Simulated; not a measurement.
**The self-interstitial O_i (4-fold void) in ThSiO4 (I4_1/amd) at charge −1**

Wanted: the geometry of O_i (4-fold void) at charge −1 in ThSiO4 (I4_1/amd), and the states that it brings. We take a cell of 48 host atoms with 1 O put in.

Program: an electronic-structure code. Level of theory: plane-wave PAW DFT, PBEsol; relaxation and single points of a defect supercell at fixed charge in a uniform background. Results are calculated unless marked as measured.

### Step 1. The starting structure

The cell holds 49 atoms: 8 Th, 8 Si and 33 O. Its edges and angles: a = 9.515 Å, b = 9.515 Å, c = 10.083 Å, α = 58.0°, β = 58.0°, γ = 64.0°. It derives from ThSiO4 (space group I4_1/amd). Nearest the centre at fractional (0.537, 0.588, 0.713): O49 at 0.00 Å, O26 at 2.00 Å, O35 at 2.00 Å, O18 at 2.01 Å, O39 at 2.01 Å, Th3 at 2.41 Å, Th6 at 2.41 Å, O47 at 2.88 Å. The cell carries charge −1.

The host's dielectric constants go in as inputs: (3.70, 3.70, 3.93) for the electrons alone, (13.47, 13.47, 11.97) with the ions, from a response run on this crystal (DFPT, PBEsol) at that run's own cell.

The cell's shortest repeat is 9.5 Å.

The run is spin-polarised, with the moment locked to 1 μB.

### Step 2. Geometry, PBEsol

Random displacements of about 0.05 Å break the site symmetry at the start, so that the relaxation can reach a distorted minimum if there is one. Forces are taken at one point at (¼, ¼, ¼). The cell holds 1 electron more than the neutral one, with a uniform background that keeps it neutral on the whole. The electron count is odd, so at least one spin is unpaired; this run locks the moment at 1 μB.

The input, qm1_M1.relax/input.yaml:

```yaml
crystal:
  lattice:
    - [0.0, 7.12975487, 6.30160584]
    - [7.12975487, 0.0, 6.30160584]
    - [7.12975487, 7.12975487, 0.0]
  atoms:
    - { symbol: Th, position: [0.0, 0.0, 0.5] }
    - { symbol: Th, position: [0.25, 0.25, 0.75] }
    - { symbol: Th, position: [0.5, 0.5, 0.0] }
    - { symbol: Th, position: [0.75, 0.75, 0.25] }
    - { symbol: Th, position: [0.125, 0.625, 0.375] }
    - { symbol: Th, position: [0.375, 0.875, 0.625] }
    - { symbol: Th, position: [0.625, 0.125, 0.875] }
    - { symbol: Th, position: [0.875, 0.375, 0.125] }
    - { symbol: Si, position: [0.0, 0.0, 0.0] }
    - { symbol: Si, position: [0.25, 0.25, 0.25] }
    - { symbol: Si, position: [0.5, 0.5, 0.5] }
    - { symbol: Si, position: [0.75, 0.75, 0.75] }
    - { symbol: Si, position: [0.125, 0.625, 0.875] }
    - { symbol: Si, position: [0.375, 0.875, 0.125] }
    - { symbol: Si, position: [0.625, 0.125, 0.375] }
    - { symbol: Si, position: [0.875, 0.375, 0.625] }
    - { symbol: O, position: [0.24484005, 0.42207044, 0.25515995] }
    - { symbol: O, position: [0.49484005, 0.67207044, 0.50515995] }
    - { symbol: O, position: [0.74484005, 0.92207044, 0.75515995] }
    - { symbol: O, position: [0.99484005, 0.17207044, 0.00515995] }
    - { symbol: O, position: [0.11984005, 0.79707044, 0.70292956] }
    - { symbol: O, position: [0.36984005, 0.04707044, 0.95292956] }
    - { symbol: O, position: [0.61984005, 0.29707044, 0.20292956] }
    - { symbol: O, position: [0.86984005, 0.54707044, 0.45292956] }
    - { symbol: O, position: [0.04707044, 0.36984005, 0.63015995] }
    - { symbol: O, position: [0.29707044, 0.61984005, 0.88015995] }
    - { symbol: O, position: [0.54707044, 0.86984005, 0.13015995] }
    - { symbol: O, position: [0.79707044, 0.11984005, 0.38015995] }
    - { symbol: O, position: [0.17207044, 0.99484005, 0.82792956] }
    - { symbol: O, position: [0.42207044, 0.24484005, 0.07792956] }
    - { symbol: O, position: [0.67207044, 0.49484005, 0.32792956] }
    - { symbol: O, position: [0.92207044, 0.74484005, 0.57792956] }
    - { symbol: O, position: [0.07792956, 0.25515995, 0.24484005] }
    - { symbol: O, position: [0.32792956, 0.50515995, 0.49484005] }
    - { symbol: O, position: [0.57792956, 0.75515995, 0.74484005] }
    - { symbol: O, position: [0.82792956, 0.00515995, 0.99484005] }
    - { symbol: O, position: [0.20292956, 0.88015995, 0.29707044] }
    - { symbol: O, position: [0.45292956, 0.13015995, 0.54707044] }
    - { symbol: O, position: [0.70292956, 0.38015995, 0.79707044] }
    - { symbol: O, position: [0.95292956, 0.63015995, 0.04707044] }
    - { symbol: O, position: [0.13015995, 0.45292956, 0.86984005] }
    - { symbol: O, position: [0.38015995, 0.70292956, 0.11984005] }
    - { symbol: O, position: [0.63015995, 0.95292956, 0.36984005] }
    - { symbol: O, position: [0.88015995, 0.20292956, 0.61984005] }
    - { symbol: O, position: [0.00515995, 0.82792956, 0.17207044] }
    - { symbol: O, position: [0.25515995, 0.07792956, 0.42207044] }
    - { symbol: O, position: [0.50515995, 0.32792956, 0.67207044] }
    - { symbol: O, position: [0.75515995, 0.57792956, 0.92207044] }
  supercell: [1, 1, 1]
  defects: [{ interstitial: { symbol: O, position: [0.5367, 0.5883, 0.7133] } }]
total_charge: -1
basis:
  ecutwfc: 420
  xc_grid: 2
hamiltonian:
  xc: pbesol
kpoints:
  mp_grid: { grid: [1, 1, 1], shift: [0.25, 0.25, 0.25] }
magnetization:
  spin_polarized: true
  initial_magnetization: 1
  spin_locking: { lock_magnetization: hard }
scf:
  occupations: { method: fixed }
  max_iter: 60
output:
  forces: true
  charged_corrections: { epsilon: [3.7, 3.7, 3.93], static_epsilon: [13.47, 13.47, 11.97] }
relax:
  f_tol: 0.02
  max_steps: 80
  random_displacement: { amplitude: 0.05, seed: 3085 }
checkpoint:
  write: "../qm1_M1.relax.run"
  compress: false
  write_wavefunctions: true
  write_every: 100000
```

On the command line:

```console
> dft run input.yaml --threads 4 --pin off --max-ram 7536MiB --backend cpu --events-out ev --progress --plain --runs-dir out
```

Numbers of over 12 decimals in the logs are rounded to 6 here.

The program printed:

```text
[... repeated set-up lines and file paths are left out, and long positions are rounded to six places ...]
Engine: dft, aarch64-unknown-linux-gnu
Pseudopotentials: kind: paw
Pseudopotential: Th, paw, valence charge 12, recommended cutoff 420 eV (normal), Th.paw
Pseudopotential: Si, paw, valence charge 4, recommended cutoff 420 eV (normal), Si.paw
Pseudopotential: O, paw, valence charge 6, recommended cutoff 420 eV (normal), O.paw
Functional definition: PBEsol
  exchange = pbesol_x
  correlation = pbesol_c
Crystal: 49 atoms, lattice volume = 640.664 Å³
Basis set: ecut = 420 eV, 12505 PW (Γ), exchange–correlation on 128×128×144 points (8 copies of the dense FFT grid, shifted against one another)
Bands: 213, of which v1, the nominal top of the filled ones, is band 164 counted from 1 (163 counted from 0)
Symmetry: 1 space group operations
k-points: 1
Non-local potential: Th, projectors of the file, l = 0: 3, l = 1: 2, l = 2: 2, l = 3: 3
Non-local potential: Si, projectors of the file, l = 0: 2, l = 1: 2, l = 2: 2
Non-local potential: O, projectors of the file, l = 0: 2, l = 1: 2, l = 2: 1
PAW form: soft (Blöchl's): semilocal exchange-correlation on the pseudo side does not see the compensation charge
PAW frozen core: Th, regenerated for the run's functional, and the local potential with it (the file was generated under x = pbe(κ = 0.804, μ = 0.219515), c = pbe(β = 0.066725))
PAW frozen core: Si, regenerated for the run's functional, and the local potential with it (the file was generated under x = pbe(κ = 0.804, μ = 0.219515), c = pbe(β = 0.066725))
PAW frozen core: O, regenerated for the run's functional, and the local potential with it (the file was generated under x = pbe(κ = 0.804, μ = 0.219515), c = pbe(β = 0.066725))
PAW one-centre angular grid: Th, 590 points (default); XC on 64 Gauss nodes
PAW one-centre angular grid: Si, 110 points (default); XC on 64 Gauss nodes
PAW one-centre angular grid: O, 110 points (default); XC on 64 Gauss nodes
Initial density: superposition of atomic densities (chi_scale 0.1, normalization cell, long waves kept (reshape's long-wave potential 0.13 eV rms))
Starting moments: Σ|m| = 1 μB on 49 of 49 sites
Initial wavefunctions: pseudopotential atomic-orbital guess
Functional: x = pbesol(κ = 0.804, μ = 0.123457), c = pbesol(β = 0.046)
SCF iter   1: F=—  HF=-128005.262143 eV  |F-HF|=—  |Δ(HF+E_count)|=         —  Δρ=4.17e-2 (↑4.17e-2 ↓3.99e-2)  dr2=7.59e1  dr2_m=1.75e-1  M=1.000 μB ∫|m|=1.044 μB  β_m=0.30  ethr=3.10e-3  ⟨swp⟩=3.0  Hψ=1376  notcnv=0  defer=79
preconditioner: auto → Resta (q_TF=auto, 2.439 Å⁻¹)  ε∞=5.8  [insulator: Δε(μ)=0.037 eV  Ē_g=11.861 eV  n_scr=160 (ndim 8)  ℏωp=25.9 eV  f_vac=0.000  ε∞_Penn≈5.8]
spin=Collinear: Resta preconditioning applied to the charge; magnetization (m = ρ↑ − ρ↓) channel mixes plain (no charge-response kernel on spin).
SCF iter   2: F=—  HF=-127997.244582 eV  |F-HF|=—  |Δ(HF+E_count)|=    8.02e0  Δρ=3.08e-2 (↑3.08e-2 ↓2.55e-2)  dr2=2.54e1  dr2_m=5.32e-1  M=1.000 μB ∫|m|=1.044 μB  β_m=0.36  ethr=3.10e-3  ⟨swp⟩=3.5  Hψ=725  notcnv=0  defer=85
SCF iter   3: F=—  HF=-127993.321677 eV  |F-HF|=—  |Δ(HF+E_count)|=    3.92e0  Δρ=1.85e-2 (↑1.74e-2 ↓1.85e-2)  dr2=9.49e0  dr2_m=3.87e-1  M=1.000 μB ∫|m|=1.042 μB  β_m=0.56  ethr=3.10e-3  ⟨swp⟩=3.5  Hψ=672  notcnv=0  defer=89
SCF iter   4: F=—  HF=-127991.487639 eV  |F-HF|=—  |Δ(HF+E_count)|=    1.83e0  Δρ=6.26e-3 (↑5.42e-3 ↓6.26e-3)  dr2=1.02e0  dr2_m=9.79e-3  M=1.000 μB ∫|m|=1.127 μB  β_m=0.61  ethr=2.90e-3  ⟨swp⟩=5.0  Hψ=690  notcnv=0  defer=87
SCF iter   5: F=—  HF=-127991.394425 eV  |F-HF|=—  |Δ(HF+E_count)|=   9.32e-2  Δρ=2.86e-3 (↑2.86e-3 ↓2.79e-3)  dr2=2.40e-1  dr2_m=3.16e-3  M=1.000 μB ∫|m|=1.125 μB  β_m=0.65  ethr=3.13e-4  ⟨swp⟩=5.0  Hψ=660  notcnv=0  defer=95
SCF iter   6: F=—  HF=-127991.386275 eV  |F-HF|=—  |Δ(HF+E_count)|=   8.15e-3  Δρ=1.43e-3 (↑1.43e-3 ↓1.11e-3)  dr2=5.32e-2  dr2_m=1.39e-3  M=1.000 μB ∫|m|=1.121 μB  β_m=0.74  ethr=7.34e-5  ⟨swp⟩=4.5  Hψ=658  notcnv=0  defer=95
SCF iter   7: F=—  HF=-127991.395688 eV  |F-HF|=—  |Δ(HF+E_count)|=   9.41e-3  Δρ=4.89e-4 (↑4.46e-4 ↓4.89e-4)  dr2=3.80e-3  dr2_m=2.97e-4  M=1.000 μB ∫|m|=1.118 μB  β_m=0.80  ethr=1.63e-5  ⟨swp⟩=6.0  Hψ=616  notcnv=0  defer=95
SCF iter   8: F=—  HF=-127991.398137 eV  |F-HF|=—  |Δ(HF+E_count)|=   2.45e-3  Δρ=3.14e-4 (↑2.22e-4 ↓3.14e-4)  dr2=1.15e-3  dr2_m=1.22e-4  M=1.000 μB ∫|m|=1.115 μB  β_m=0.75  ethr=1.16e-6  ⟨swp⟩=2.0  Hψ=748  notcnv=0  defer=95
SCF iter   9: F=—  HF=-127991.398307 eV  |F-HF|=—  |Δ(HF+E_count)|=   1.70e-4  Δρ=9.80e-5 (↑5.74e-5 ↓9.80e-5)  dr2=8.77e-5  dr2_m=1.52e-5  M=1.000 μB ∫|m|=1.114 μB  β_m=0.85  ethr=3.50e-7  ⟨swp⟩=2.0  Hψ=597  notcnv=0  defer=95
SCF iter  10: F=—  HF=-127991.398353 eV  |F-HF|=—  |Δ(HF+E_count)|=   4.54e-5  Δρ=6.46e-5 (↑5.27e-5 ↓6.46e-5)  dr2=6.44e-5  dr2_m=1.98e-6  M=1.000 μB ∫|m|=1.113 μB  β_m=0.70  ethr=2.68e-8  ⟨swp⟩=3.0  Hψ=633  notcnv=0  defer=95
SCF iter  11: F=-127991.398343 eV  HF=-127991.398343 eV  |F-HF|=2.45e-7  |Δ(HF+E_count)|=   9.36e-6  Δρ=1.31e-5 (↑1.31e-5 ↓1.12e-5)  dr2=2.99e-6  dr2_m=3.82e-8  M=1.000 μB ∫|m|=1.113 μB  ethr=3.06e-9  ⟨swp⟩=3.0  Hψ=1348  notcnv=0
SCF 1 converged in 11 iterations: F = -127991.398343 eV  dr2 = 2.99e-6
  greatest PAW one-centre occupation: 0.980 electrons in one spin orbital (limit 2), on the Th atom at site 1 (counted from 0), in its partial waves of l = 0
relax step   1: F+E_penalty+E_count = -127991.39834323 eV  Δ(F+E_penalty+E_count) = +0.000e0 eV  max|allowed force component| = 4.254e0 eV/Å  Δτ_max = 0.0000 Å  (11 SCF iters, dr2 threshold 1.00e-5 eV, accepted)
[... the SCF cycles and remarks between the steps are left out from here to the last step ...]
relax step   2: F+E_penalty+E_count = -127994.86788825 eV  Δ(F+E_penalty+E_count) = -3.470e0 eV  max|allowed force component| = 2.145e0 eV/Å  Δτ_max = 0.1949 Å  (7 SCF iters, dr2 threshold 1.00e-4 eV, accepted)
relax step   3: F+E_penalty+E_count = -127996.18038166 eV  Δ(F+E_penalty+E_count) = -1.312e0 eV  max|allowed force component| = 6.720e-1 eV/Å  Δτ_max = 0.1832 Å  (7 SCF iters, dr2 threshold 1.00e-4 eV, accepted)
relax step   4: F+E_penalty+E_count = -127996.37018121 eV  Δ(F+E_penalty+E_count) = -1.898e-1 eV  max|allowed force component| = 8.042e-1 eV/Å  Δτ_max = 0.2000 Å  (7 SCF iters, dr2 threshold 4.43e-5 eV, accepted)
relax step   5: F+E_penalty+E_count = -127996.49817274 eV  Δ(F+E_penalty+E_count) = -1.280e-1 eV  max|allowed force component| = 8.191e-1 eV/Å  Δτ_max = 0.1524 Å  (7 SCF iters, dr2 threshold 6.35e-5 eV, accepted)
relax step   6: F+E_penalty+E_count = -127996.67175410 eV  Δ(F+E_penalty+E_count) = -1.736e-1 eV  max|allowed force component| = 4.042e-1 eV/Å  Δτ_max = 0.1937 Å  (7 SCF iters, dr2 threshold 1.00e-4 eV, accepted)
relax step   7: F+E_penalty+E_count = -127996.80860254 eV  Δ(F+E_penalty+E_count) = -1.368e-1 eV  max|allowed force component| = 3.590e-1 eV/Å  Δτ_max = 0.2000 Å  (7 SCF iters, dr2 threshold 3.98e-5 eV, accepted)
relax step   8: F+E_penalty+E_count = -127996.87793050 eV  Δ(F+E_penalty+E_count) = -6.933e-2 eV  max|allowed force component| = 1.950e-1 eV/Å  Δτ_max = 0.2000 Å  (7 SCF iters, dr2 threshold 3.14e-5 eV, accepted)
relax step   9: F+E_penalty+E_count = -127996.89048440 eV  Δ(F+E_penalty+E_count) = -1.255e-2 eV  max|allowed force component| = 5.136e-1 eV/Å  Δτ_max = 0.2000 Å  (7 SCF iters, dr2 threshold 1.12e-5 eV, accepted)
relax step  10: F+E_penalty+E_count = -127996.96841760 eV  Δ(F+E_penalty+E_count) = -7.793e-2 eV  max|allowed force component| = 6.473e-1 eV/Å  Δτ_max = 0.1792 Å  (6 SCF iters, dr2 threshold 7.78e-5 eV, accepted)
relax step  11: F+E_penalty+E_count = -127996.78820325 eV  Δ(F+E_penalty+E_count) = +1.802e-1 eV  max|allowed force component| = 1.928e0 eV/Å  Δτ_max = 0.1956 Å  (6 SCF iters, dr2 threshold 1.00e-4 eV, rejected (line search))
relax step  12: F+E_penalty+E_count = -127997.06822471 eV  Δ(F+E_penalty+E_count) = -9.981e-2 eV  max|allowed force component| = 2.188e-1 eV/Å  Δτ_max = 0.0978 Å  (10 SCF iters, accepted)
relax step  13: F+E_penalty+E_count = -127997.08701138 eV  Δ(F+E_penalty+E_count) = -1.879e-2 eV  max|allowed force component| = 1.081e-1 eV/Å  Δτ_max = 0.1000 Å  (7 SCF iters, dr2 threshold 5.46e-6 eV, accepted)
relax step  14: F+E_penalty+E_count = -127997.08899998 eV  Δ(F+E_penalty+E_count) = -1.989e-3 eV  max|allowed force component| = 1.608e-2 eV/Å  Δτ_max = 0.0198 Å  (6 SCF iters, dr2 threshold 1.33e-6 eV, accepted)
iter 1 solved again at ethr=1.83e-10 eV; its pass at ethr=3.10e-3 eV (dr2=6.00e-7 eV) is discarded
SCF iter   1: F=—  HF=-127997.089000 eV  |F-HF|=—  |Δ(HF+E_count)|=         —  Δρ=5.02e-6 (↑4.37e-6 ↓5.02e-6)  dr2=6.01e-7  dr2_m=1.34e-8  M=1.000 μB ∫|m|=1.129 μB  β_m=0.30  ethr=1.83e-10  ⟨swp⟩=1.0  Hψ=984  notcnv=0  defer=91
SCF iter   2: F=—  HF=-127997.089000 eV  |F-HF|=—  |Δ(HF+E_count)|=   6.75e-9  Δρ=2.60e-6 (↑2.51e-6 ↓2.60e-6)  dr2=2.38e-7  dr2_m=5.96e-9  M=1.000 μB ∫|m|=1.129 μB  β_m=0.43  ethr=1.83e-10  ⟨swp⟩=2.0  Hψ=590  notcnv=0  defer=91
SCF iter   3: F=—  HF=-127997.089000 eV  |F-HF|=—  |Δ(HF+E_count)|=   7.01e-8  Δρ=1.58e-6 (↑1.58e-6 ↓1.57e-6)  dr2=1.06e-7  dr2_m=1.36e-9  M=1.000 μB ∫|m|=1.129 μB  β_m=0.61  ethr=3.06e-11  ⟨swp⟩=3.0  Hψ=1010  notcnv=0
SCF iter   4: F=-127997.089000 eV  HF=-127997.089000 eV  |F-HF|=2.12e-9  |Δ(HF+E_count)|=   5.73e-8  Δρ=6.03e-7 (↑5.31e-7 ↓6.03e-7)  dr2=7.36e-9  dr2_m=1.71e-10  M=1.000 μB ∫|m|=1.129 μB  ethr=3.06e-11  ⟨swp⟩=3.5  Hψ=1070  notcnv=0
SCF 15 converged in 4 iterations: F = -127997.089000 eV  dr2 = 7.36e-9
relax step  15: F+E_penalty+E_count = -127997.08900023 eV  Δ(F+E_penalty+E_count) = -2.531e-7 eV  max|allowed force component| = 1.609e-2 eV/Å  Δτ_max = 0.0000 Å  (4 SCF iters, accepted)
NSCF: frozen V_eff on 1 k-points
the band table was solved once a step of the walk had ended and its energy, with any forces and stress, was formed, with the checks that follow a solve (2165 applications of the Hamiltonian). They found nothing against the state; [...]
SCF converged after 4 iterations
Magnetization: 1.0000 μB (164.0000 up, 163.0000 down)
Absolute magnetization: 1.1303 μB (∫|ρ↑−ρ↓|, with the PAW one-centre terms)
Spin contamination: 0.0042 ħ² per cell (⟨S²⟩ above its minimum at these occupations)
Per-site moments (μB) at R_I (Å): [(5.097711432654681e-5, 0.965756), (-0.000121278, 0.974349), (-0.00430202, 0.961824), [... 46 left out ...]
Free energy (F): -127997.089000 eV
Harris-Foulkes:  -127997.089000 eV  (|F-HF|=2.12e-9)
Internal energy: -127997.089000 eV  (E = F + TS)
E sigma→0 (E₀):  -127997.089000 eV
Fermi energy:    8.825193 (↑ 8.825193, ↓ 8.047997) eV
--- Per-component energies (eV) ---
  E_band       = -327.101833
  E_kinetic    = 8029.202329
  E_local      = -15636.753793  (includes V_loc(G=0)·N_el)
  E_nonlocal   = 3058.005401
  E_hartree    = 5375.116945
  E_xc         = -5975.958743
  E_vxc        = -4940.710671  (∫ρ·V_xc dr)
  E_paw        = -104015.903670  (= ΣΔE_a)
  E_vpaw       = -1587.160379  (= ΣTr[D̂ρ^β])
  E_aug_tail   = 0.081534  (compensation charges beyond the density's cutoff)
  E_ewald      = -18833.394620
  E_core_change = 2.515615  (= ΣΔE_core)
  E_smearing   = -0.000000  (= −TS)
  E_closure    = -0.000000  (closes the sum)
  E_deformation_potential = -17.713226  (in the stress; not in F)
  Σ components = -127997.089000   (vs F -127997.089000, Δ=0.00e0)
--- Forces (eV/Å), atoms counted from 1 ---
  atom   1  Th    -0.00731295    -0.01070077    -0.00101260
  atom   2  Th    -0.00797370     0.00385181     0.00425783
  atom   3  Th     0.00133265     0.01420679    -0.00966470
  [... 2 atoms left out ...]
  atom   6  Th     0.00729889    -0.01419143     0.01608562
  [... 4 atoms left out ...]
  atom  11  Si    -0.00470478     0.00200327    -0.00324931
  [... 6 atoms left out ...]
  atom  18  O      0.00004322    -0.00127612     0.00010456
  [... 5 atoms left out ...]
  atom  24  O     -0.00088747     0.00324876    -0.00110663
  [... 1 atom left out ...]
  atom  26  O     -0.00040183    -0.00310142    -0.00085036
  [... 8 atoms left out ...]
  atom  35  O     -0.01029202     0.00690098    -0.00440560
  [... 3 atoms left out ...]
  atom  39  O      0.00185616    -0.00142488    -0.00277183
  [... 7 atoms left out ...]
  atom  47  O      0.00183634     0.00109558    -0.00204058
  [... 1 atom left out ...]
  atom  49  O      0.00336697     0.00719866    -0.00249264
  max |Σ_I F_I| component: 8.58e-6 eV/Å
--- Charged-cell corrections in eV (Makov–Payne, q = -1.000 e, ε = [13.470, 13.470, 11.970]) ---
  F (periodic)     = -127997.089000  (uncorrected; the corrections below are reported, never added to it)
  E_corr1          = +0.186262  (monopole, q²α_M/2ε̄L, of the cell on which ε is isotropic)
  F Makov-Payne    = -127996.902739  (F + E_corr1; no measured alignment; for a localised charge, not one spread in a band: unchecked)
  no potential alignment in this run, which stands beside a crystal: run the host's input off dft write-host-input, and read the two finished runs by dft place-levels (neither reads a slab, a wire or a sheet, whose cell leaves a vacuum)
--- Band table (eV) ---
  k-point 0 ↑: bands = ["-28.8121", "-28.8066", "-28.7351", "-28.6919", [... 205 left out ...] "13.9264", "13.9435", "13.9578", "13.9737"]
  k-point 0 ↓: bands = ["-28.8122", "-28.8067", "-28.7353", "-28.6937", [... 205 left out ...] "13.9276", "13.9451", "13.9591", "13.9740"]
--- Relaxed structure (15 steps of the walk, 14 accepted, 0 SCFs on fresh bases) ---
  F+E_penalty+E_count = -127997.08900023 eV   max|allowed force component| = 1.609e-2 eV/Å
  atoms:
    - { symbol: Th, position: [-0.001490, -0.001718, 0.497784] }
    - { symbol: Th, position: [0.253452, 0.241089, 0.753222] }
    - { symbol: Th, position: [0.499499, 0.507331, -0.011480] }
    [... 2 atoms left out ...]
    - { symbol: Th, position: [0.381120, 0.870906, 0.625303] }
    [... 4 atoms left out ...]
    - { symbol: Si, position: [0.500683, 0.494448, 0.501408] }
    [... 6 atoms left out ...]
    - { symbol: O, position: [0.493466, 0.669189, 0.502345] }
    [... 5 atoms left out ...]
    - { symbol: O, position: [0.874261, 0.533570, 0.454625] }
    [... 1 atom left out ...]
    - { symbol: O, position: [0.293682, 0.617829, 0.878338] }
    [... 8 atoms left out ...]
    - { symbol: O, position: [0.504318, 0.820231, 0.814588] }
    [... 3 atoms left out ...]
    - { symbol: O, position: [0.711273, 0.355525, 0.808752] }
    [... 7 atoms left out ...]
    - { symbol: O, position: [0.507613, 0.322747, 0.673538] }
    [... 1 atom left out ...]
    - { symbol: O, position: [0.642982, 0.681277, 0.676085] }
```

Wall time 3 min (4 threads of Arm Neoverse V1, shared host); peak memory 1.8 GiB.

Relaxation path:

```tsv
step	energy less that of the first step (eV)	largest force component (eV/Å)
1	0.0000	4.2545
2	-3.4695	2.1447
3	-4.7820	0.6720
4	-4.9718	0.8042
5	-5.0998	0.8191
6	-5.2734	0.4042
7	-5.4103	0.3590
8	-5.4796	0.1950
9	-5.4921	0.5136
10	-5.5701	0.6473
11	-5.3899	1.9284
12	-5.6699	0.2188
13	-5.6887	0.1081
14	-5.6907	0.0161
15	-5.6907	0.0161
```

Relaxation step 11 was tried and not accepted.

The atoms that moved most (Å, from the sites as typed, ahead of the random displacement, the mean shift of all atoms taken out):

```tsv
atom	dx	dy	dz	length
O49	0.396	0.490	1.250	1.400
O35	0.960	-0.030	-0.059	0.962
Si12	-0.029	-0.220	-0.089	0.240
O39	-0.094	0.140	-0.108	0.201
O42	0.034	0.143	-0.108	0.182
O24	-0.086	0.041	-0.063	0.114
O48	-0.029	-0.100	0.001	0.105
Th3	-0.031	-0.088	0.037	0.100
```

The largest force component ends at 0.0161 eV/Å, within the tolerance of 0.02 eV/Å. The energy fell by 5.69 eV, counted from the randomly displaced start.

Neighbours of O49 at the end:

```tsv
atom	distance (Å)
Si12	1.782
O35	1.978
Th6	2.481
O32	2.527
Th3	2.535
O39	2.565
O48	2.648
O24	2.685
```

Among the atoms that came to bonding distance: Si12–O49 1.78 Å (from 3.28).

(Part 1 of 3 ends here.)

[Logs are printed without paths, hosts, clocks, repeated set-up lines and the standing remarks that a program may print on its own settings, such as how far it seeks lower states.]

[Hosts, paths, dates, database ids (printed as entryN), source tags and the programs' standing remarks are cut or masked in the printed files.]

[A defect's name tells the site on which it was built; relaxed atoms can leave that site.]

[For some hosts the program warned that the k-mesh of the response run may be too coarse for force constants and the static dielectric constant; such warnings are not shown here.]
